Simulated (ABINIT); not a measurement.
# Quasiparticle gap of MgO (P6_3/mmc) in ABINIT, part 3 of 3

How does a plane-wave GW calculation on MgO (P6_3/mmc) run from the first input to the gap?

ABINIT 10.8.3; LDA and many-body steps on it, plane waves. Known limits of the many-body steps: not at the basis limit; coarse k mesh.

So far. Step 4 (Empty states on the mesh, 3×3×4 mesh, 155 bands): On this mesh the gap is 3.366 eV. Step 5 (Screening, 3×3×4 mesh, 147 bands, screening to 225.9 eV): Local fields lower ε∞ by 8 %. On a Γ-centred mesh this coarse the value itself is usually too large, while a short band sum pulls it down.

## Step 6: Self-energy, 3×3×4 mesh, 147 bands, screening to 225.9 eV

The self-energy is evaluated for the states that the input lists, and the levels follow from it, in one-shot runs by the linearised quasiparticle equation.

This step: G0W0 on LDA, plane waves, norm-conserving pseudopotentials.

Input file run.abi:

```
acell 3*1.0 Angstrom
rprim 
  3.486377862706 0.000000000024 0.000000000000
  -1.743188931373 3.019291796283 0.000000000000
  0.000000000000 0.000000000000 4.178041220000
ntypat 2
znucl 12 8
natom 4
typat 1 1 2 2
xred 
  0.666666666667 0.333333333333 0.750000000000
  0.333333333333 0.666666666667 0.250000000000
  0.666666666667 0.333333333333 0.250000000000
  0.333333333333 0.666666666667 0.750000000000
pp_dirpath "pseudos"
pseudos "Mg.upf, O.upf"
ecut 38
ngkpt 3 3 4
nshiftk 1
shiftk 0 0 0
kptopt 1
chksymbreak 0
istwfk *1
occopt 1
irdwfk 1
optdriver 4
nband 147
gwcalctyp 0
ecutsigx 38
symsigma 1
nkptgw 2
kptgw 
  0.0000000000 0.0000000000 0.0000000000
  0.0000000000 0.0000000000 0.5000000000
bdgw 
  14 18
  13 18
ecuteps 8.3
irdscr 1
ppmodel 1
indata_prefix "in"
outdata_prefix "out"
tmpdata_prefix "tmp"
```

Run with:

```console
$ OMP_NUM_THREADS=1 mpirun -n 4 abinit run.abi > log
```

Numbers of over 12 decimals in the logs are rounded to 6 here.

What it wrote:

```text
.Version 10.8.3 of ABINIT. v10.8.2 released Aug 2026.

 Symmetries : space group P6_3/m m c (#194); Bravais hP (primitive hexag.)
[... echo of the input left out ...]
== DATASET  1 ==================================================================
-   mpi_nproc: 4, omp_nthreads: 1 (-1 if OMP is not activated)

--- !DatasetInfo
iteration_state: {dtset: 1, }
dimensions: {natom: 4, nkpt: 9, mband: 147, nsppol: 1, nspinor: 1, nspden: 1, mpw: 3333, }
cutoff_energies: {ecut:  38.0, pawecutdg:  -1.0, }
electrons: {nelect:   3.20000000E+01, charge:   0.00000000E+00, occopt:   1.00000000E+00, tsmear:   1.00000000E-02, }

 SIGMA: Calculation of the GW corrections

 Based on a program developped by R.W. Godby, V. Olevano, G. Onida, and L. Reining.
 Incorporated in ABINIT by V. Olevano, G.-M. Rignanese, and M. Torrent.
.Using double precision arithmetic ; gwpc =  8

[... cell and pseudopotentials left out ...]
--------------------------------------------------------------------------------

 ==== K-mesh for the wavefunctions ====
 Number of points in the irreducible wedge :     9
[... list of points left out ...]
 Together with 24 symmetry operations and time-reversal symmetry
 yields    36 points in the full Brillouin Zone.

 ==== Q-mesh for screening function ====
 Number of points in the irreducible wedge :     9
[... list of points left out ...]
 Together with 24 symmetry operations and time-reversal symmetry
 yields    36 points in the full Brillouin Zone.

 vcoul_init : cutoff-mode = AUXILIARY_FUNCTION
 q-points for optical limit:   1
     1)      0.000010    0.000020    0.000030
 setmesh: FFT mesh size selected  =    36x   36x   48
          total number of points  =        62208

 Number of electrons calculated from density =   32.0000; Expected =   32.0000
 average of density, n =  0.107820
 r_s =    1.3034
 omega_plasma =   31.6742 [eV]

 === KS Band Gaps ===
  >>>> For spin  1
   Minimum direct gap =   3.3664 [eV], located at k-point      :   0.0000  0.0000  0.0000
   Fundamental gap    =   3.3664 [eV], Top of valence bands at :   0.0000  0.0000  0.0000
                                       Bottom of conduction at :   0.0000  0.0000  0.0000
 SIGMA fundamental parameters:
 PLASMON POLE MODEL  1
 number of plane-waves for SigmaX                 3327
 number of plane-waves for SigmaC and W            341
 number of plane-waves for wavefunctions          3327
 number of bands                                   147
 number of independent spin polarizations            1
 number of spinorial components                      1
 number of k-points in IBZ                           9
 number of q-points in IBZ                           9
 number of symmetry operations                      24
 number of k-points in BZ                           36
 number of q-points in BZ                           36
 number of frequencies for dSigma/dE                 9
 frequency step for dSigma/dE [eV]                0.25
 number of omega for Sigma on real axis              0
 max omega for Sigma on real axis  [eV]           0.00
 zcut for avoiding poles [eV]                     0.10

 EPSILON^-1 parameters (SCR file):
 dimension of the eps^-1 matrix on file            341
 dimension of the eps^-1 matrix used               341
 number of plane-waves for wavefunctions          3327
 number of bands                                   147
 number of q-points in IBZ                           9
 number of frequencies                               2
 number of real frequencies                          1
 number of imag frequencies                          1

 matrix elements of self-energy operator (all in [eV])

 Perturbative Calculation

--- !SelfEnergy_ee
iteration_state: {dtset: 1, }
kpoint     : [   0.000,    0.000,    0.000, ]
spin       : 1
KS_gap     :    3.366
QP_gap     :    5.698
Delta_QP_KS:    2.332
data: !SigmaeeData |
     Band     E0 <VxcDFT>   SigX SigC(E0)      Z dSigC/dE  Sig(E)    E-E0       E
       14   2.123 -18.920 -24.451   3.923   0.798  -0.253 -20.204  -1.283   0.839
       15   2.123 -18.920 -24.451   3.923   0.798  -0.253 -20.204  -1.283   0.839
       16   2.920 -19.927 -25.206   3.848   0.800  -0.251 -21.071  -1.144   1.776
       17   6.286 -11.373  -6.894  -3.094   0.858  -0.166 -10.186   1.188   7.474
       18  12.186 -10.863  -5.032  -3.928   0.865  -0.156  -9.216   1.646  13.833

--- !SelfEnergy_ee
iteration_state: {dtset: 1, }
kpoint     : [   0.000,    0.000,    0.500, ]
spin       : 1
KS_gap     :    7.649
QP_gap     :   10.408
Delta_QP_KS:    2.758
data: !SigmaeeData |
     Band     E0 <VxcDFT>   SigX SigC(E0)      Z dSigC/dE  Sig(E)    E-E0       E
       13   1.635 -18.628 -24.305   4.001   0.797  -0.255 -19.963  -1.335   0.300
       14   1.635 -18.628 -24.305   4.001   0.797  -0.255 -19.963  -1.335   0.300
       15   1.635 -18.628 -24.305   4.001   0.797  -0.255 -19.963  -1.335   0.300
       16   1.635 -18.628 -24.305   4.001   0.797  -0.255 -19.963  -1.335   0.300
       17   9.284 -12.548  -7.592  -3.275   0.846  -0.181 -11.125   1.423  10.707
       18   9.284 -12.548  -7.592  -3.275   0.846  -0.181 -11.125   1.423  10.707

== END DATASET(S) ==============================================================
================================================================================

 -outvars: echo values of variables after computation  --------
           etotal      0.0000000000E+00
            nband         147
             nkpt           9
          spgroup         194
 [... the other variables as echoed above ...]

 Calculation completed.
```

The job ended after 23 s (4 MPI ranks of Arm Neoverse V1, shared host; peak memory 1.1 GiB).

This step gave:

- G0W0 gap on the points computed: 5.698 eV
- starting gap on the mesh: 3.366 eV
- k of the valence top: 0, 0, 0
- k of the conduction bottom: 0, 0, 0
- Z at the valence top: 0.8
- Z at the conduction bottom: 0.858
- least direct G0W0 gap on the computed points: 5.698 eV

The gap on the mesh goes from 3.37 eV to 5.70 eV, a correction of +2.33 eV.

Limits: finite bands, cutoff and mesh; coarse k mesh. v1 is the top filled band, c1 the lowest empty one. Levels before and after the correction, in eV, zero at the valence-band top of each column:

```
           conduction bottom  valence top
Kohn-Sham               3.37         0.00
     G0W0               5.70         0.00
```

```
             level  energy (eV)
Kohn-Sham  Γ v3-v2       -0.797
Kohn-Sham     Γ v1        0.000
Kohn-Sham     Γ c1        3.366
Kohn-Sham     Γ c2        9.266
     G0W0  Γ v3-v2       -0.937
     G0W0     Γ v1        0.000
     G0W0     Γ c1        5.698
     G0W0     Γ c2       12.057
```

## Step 7: Where the time went

Times are wall times on 4 MPI ranks of Arm Neoverse V1, shared host, good to a factor of about two.

```
                          step  time  share  memory (GiB)
                  ground state  20 s   10 %          0.32
bands along the symmetry lines  23 s   11 %          0.35
      empty states on the mesh  80 s   40 %           2.6
                     screening  57 s   28 %          0.99
                   self-energy  23 s   11 %           1.1
```

## Step 8: Summary of results

| Quantity | Value |
| --- | --- |
| LDA gap | 3.37 eV, direct |
| G0W0 gap on the mesh | 5.70 eV |
| GW settings | 3×3×4 mesh, 147 bands, screening to 225.9 eV, Godby-Needs plasmon pole |
| known limits | not at the basis limit; coarse k mesh |

**Reading.** G0W0 moves the gap on the mesh from 3.37 eV to 5.70 eV (+2.33 eV), with Z of 0.80 and 0.86 at the edges. Local fields lower the RPA ε∞ on this mesh from 3.24 to 2.99; a Γ-centred mesh this coarse tends to raise both, most where the direct gap is narrow, while a short band sum lowers them. Only 2 of the mesh's irreducible points were corrected, so a valley elsewhere could overtake. Bands and cutoff are finite, so the gap is not at the basis limit. The miss can reach some tenths of an eV and take either sign; the mesh is an error of its own. In the G0W0 run levels were corrected at 2 k points alone, so a gap called «on the mesh» is the least over those, and an edge elsewhere would be missed. The 3×3×4 mesh is coarse for this cell, which bears on the long-range parts of exchange and screening.

[Paths, hosts, dates, memory and timing lines, banners, echoed tables and standing remarks are left out of the program output.]

[Logs are printed without paths, hosts, clocks, repeated set-up lines and the standing remarks that a program may print on its own settings, such as how far it seeks lower states.]

[Runs of the session that timed out or met a known fault of the program may be left out.]

[Hosts, paths, dates, database ids (printed as entryN), source tags and the programs' standing remarks are cut or masked in the printed files.]

[G0W0 gaps are taken among the corrected bands and points alone; a level outside them can change the order at an edge.]

[Where the unnamed code stands beside ABINIT at settings called matched, ABINIT's density can come from a denser mesh and the files from another edition; pairs whose starting gaps differed by over 0.03 eV were left out, so agreement reads better than it is.]
